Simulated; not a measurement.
# GdSi2Rh3: parallel and opposed starts, part 2 of 2

Does GdSi2Rh3 prefer parallel or opposed moments?

Plane-wave spin-polarised DFT; first run at PBEsol with U = 6 eV on Gd f; each input names its own settings.

So far, largest site moment (μB): step 2 (start 1: ferro +) 7.08; step 3 (run 2 (antiferro q=(0,1/2,1/2) +−)) 7.07.

## (4) Order 3, typed as antiferro q=(0,1/2,0) +−

Level of this step: PBEsol with U = 6 eV on Gd f; plane-wave spin-polarised DFT, collinear, default PAW files, self-consistent single point.

A self-consistent run from these starting moments shows which magnetic state they lead to.

This order needs a doubled cell of 12 atoms.

This run holds the same structure in another cell (c 6.611 → 3.649 Å, α 33.5 → 90.0°, β 114.6 → 90.0°).

input.yaml reads:

```yaml
crystal:
  lattice:
    - [5.5129947586, 0.0, 0.0]
    - [-5.5129947586, 9.5487870238, 0.0]
    - [0.0, 0.0, 3.6489340221]
  atoms:
    - { symbol: Gd, position: [0.0, 0.0, 0.0], spin: 7.0 }
    - { symbol: Gd, position: [0.0, 0.5, 0.0], spin: -7.0 }
    - { symbol: Si, position: [0.66666667, 0.166666665, 0.0] }
    - { symbol: Si, position: [0.66666667, 0.666666665, 0.0] }
    - { symbol: Si, position: [0.33333333, 0.333333335, 0.0] }
    - { symbol: Si, position: [0.33333333, 0.833333335, 0.0] }
    - { symbol: Rh, position: [0.5, 0.0, 0.5] }
    - { symbol: Rh, position: [0.5, 0.5, 0.5] }
    - { symbol: Rh, position: [0.0, 0.25, 0.5] }
    - { symbol: Rh, position: [0.0, 0.75, 0.5] }
    - { symbol: Rh, position: [0.5, 0.25, 0.5] }
    - { symbol: Rh, position: [0.5, 0.75, 0.5] }
magnetization:
  spin_polarized: true
kpoints:
  mp_grid: { grid: [8, 4, 10] }
hamiltonian:
  xc: pbesol
  hubbard:
    sites: [{ species: Gd, l: f, u_eff: 6.0 }]
    projectors: ortho-atomic
scf:
  occupations: { method: fermi_dirac, width: 0.05 }
  lower_state_search: "off"
checkpoint:
  write: ground.run
  compress: false
  write_wavefunctions: false
  write_every: 100000
```

Started as:

```console
$ dft run input.yaml --threads 4 --pin off --max-ram 8192MiB --backend cpu --events-out ev --progress --plain --runs-dir out
```

Numbers of over 12 decimals in the logs are rounded to 6 here.

Output:

```text
[...]
Crystal: 12 atoms, lattice volume = 192.089 Å³
Basis set: ecut = 420 eV, 3713 PW (Γ)
Bands: 101, of which v1, the nominal top of the filled ones, is band 77 counted from 1 (76 counted from 0)
Symmetry: 8 space group operations
[...]
k-points: 78 of 320
[...]
Starting moments: Σ|m| = 14 μB on 2 of 12 sites
[...]
Free energy (F): -58986.691667 eV
[...]
Internal energy: -58986.668013 eV  (E = F + TS)
E sigma→0 (E₀):  -58986.679840 eV
Entropy (-TS):   -0.023654 eV (-1.971 meV/atom)
Fermi energy:    17.012744 eV
[...]
Occupation matrices written to <dir>
[key lines of the parts left out:]
SCF converged after 14 iterations
Magnetization: 0.0000 μB (77.0000 up, 77.0000 down)
```

Elapsed: 77 s, on 4 threads of Arm Neoverse V2, shared host; peak memory 2.6 GiB.

Site moment by atom:

```
atom  site moment (μB)
 Gd1              7.07
 Gd2             -7.07
 Si3              0.00
 Si4              0.00
 Si5              0.00
 Si6              0.00
 Rh7             -0.02
 Rh8              0.02
 Rh9              0.00
Rh10              0.00
Rh11              0.00
Rh12              0.00
```

The run ends antiferromagnetic, with moments up to 7.07 μB, 0.379 meV an atom above the first run in free energy.

## (5) Order 4, typed as antiferro q=(0,0,1/2) +−

This order needs a doubled cell of 12 atoms.

This run holds the same structure in another cell (b 11.026 → 5.513 Å, c 3.649 → 7.298 Å).

input.yaml, the sections that differ from step 4:

```yaml
crystal:
  lattice:
    - [5.5129947586, 0.0, 0.0]
    - [-2.7564973793, 4.7743935119, 0.0]
    - [0.0, 0.0, 7.2978680442]
  atoms:
    - { symbol: Gd, position: [0.0, 0.0, 0.0], spin: 7.0 }
    - { symbol: Gd, position: [0.0, 0.0, 0.5], spin: -7.0 }
    - { symbol: Si, position: [0.66666667, 0.33333333, 0.0] }
    - { symbol: Si, position: [0.66666667, 0.33333333, 0.5] }
    - { symbol: Si, position: [0.33333333, 0.66666667, 0.0] }
    - { symbol: Si, position: [0.33333333, 0.66666667, 0.5] }
    - { symbol: Rh, position: [0.5, 0.0, 0.25] }
    - { symbol: Rh, position: [0.5, 0.0, 0.75] }
    - { symbol: Rh, position: [0.0, 0.5, 0.25] }
    - { symbol: Rh, position: [0.0, 0.5, 0.75] }
    - { symbol: Rh, position: [0.5, 0.5, 0.25] }
    - { symbol: Rh, position: [0.5, 0.5, 0.75] }
kpoints:
  mp_grid: { grid: [8, 8, 5] }
# magnetization, hamiltonian, scf, checkpoint: as in step 4
```

Output:

```text
[...]
Crystal: 12 atoms, lattice volume = 192.089 Å³
Basis set: ecut = 420 eV, 3715 PW (Γ)
Bands: 101, of which v1, the nominal top of the filled ones, is band 77 counted from 1 (76 counted from 0)
Symmetry: 24 space group operations
[...]
k-points: 30 of 320
[...]
Starting moments: Σ|m| = 14 μB on 2 of 12 sites
[...]
Free energy (F): -58986.688646 eV
[...]
Internal energy: -58986.665080 eV  (E = F + TS)
E sigma→0 (E₀):  -58986.676863 eV
Entropy (-TS):   -0.023566 eV (-1.964 meV/atom)
Fermi energy:    17.013935 eV
[...]
Occupation matrices written to <dir>
[key lines of the parts left out:]
SCF converged after 12 iterations
Magnetization: 0.0000 μB (77.0000 up, 77.0000 down)
```

Wall time 11 s (4 threads); peak memory 1.4 GiB.

The run ends antiferromagnetic, with moments up to 7.07 μB, 0.631 meV an atom above the first run in free energy.

## (6) The states side by side

Lowest of the starts tried; no proof of the ground state. Ranking, by row:

```
               typed order        final state  order kept  energy over the lowest (meV an atom)  energy (meV a magnetic atom)  largest moment (μB)  net moment (μB a cell)  atoms
antiferro q=(0,1/2,1/2) +-  antiferromagnetic         yes                                     0                             0                7.074                       0     12
                   ferro +      ferromagnetic         yes                                 0.373                         2.235                7.079                   7.067      6
  antiferro q=(0,1/2,0) +-  antiferromagnetic         yes                                 0.752                          4.51                7.071                       0     12
  antiferro q=(0,0,1/2) +-  antiferromagnetic         yes                                 1.003                          6.02                7.068                       0     12
```

## (7) Results

- lowest state found: antiferromagnetic (typed antiferro q=(0,1/2,1/2) +−)
- largest site moment in that state: 7.07 μB
- net moment a cell in that state: 0 μB
- next state: ferromagnetic, 2.24 meV a magnetic atom higher

In words: Of the runs that finished, the antiferromagnetic state from the start «antiferro q=(0,1/2,1/2) +−» lies lowest, with moments up to 7.07 μB, 2.2 meV a magnetic atom below the next, a ferromagnetic state. The moments on Gd change by no more than 1 % between the orders, so they keep their size. These are free energies at a smearing of 0.05 eV; extrapolated to zero width the step to the next state is 3.17 meV a magnetic atom.

Caveats: The k meshes of the cells are not all equivalent, which blurs small differences. Only free energies at a smearing of 0.05 eV are compared; with states at the Fermi level the differences shift at zero width. Only 4 distinct end states were reached, which is no proof of the ground state: further patterns and wavevectors are not in the ranking. The cell is a computed entry of a database, at its computed volume; whether it is the phase that this substance takes at low temperature was not checked, so the results belong to this structure alone. The program's own search for lower states was off in the run that this rests on. The 4f shell is half filled, so it carries no orbital moment to first order.

[Logs and program files are shortened in this print: banners, set-up blocks, solver, clock and traceback lines can be left out without a mark of their own.]

[Logs are printed without paths, hosts, clocks, repeated set-up lines and the standing remarks that a program may print on its own settings, such as how far it seeks lower states.]

[Hosts, paths, dates, database ids (printed as entryN), source tags and the programs' standing remarks are cut or masked in the printed files.]

[Where a cell is said to come from a database of computed structures, the database is the Materials Project.]
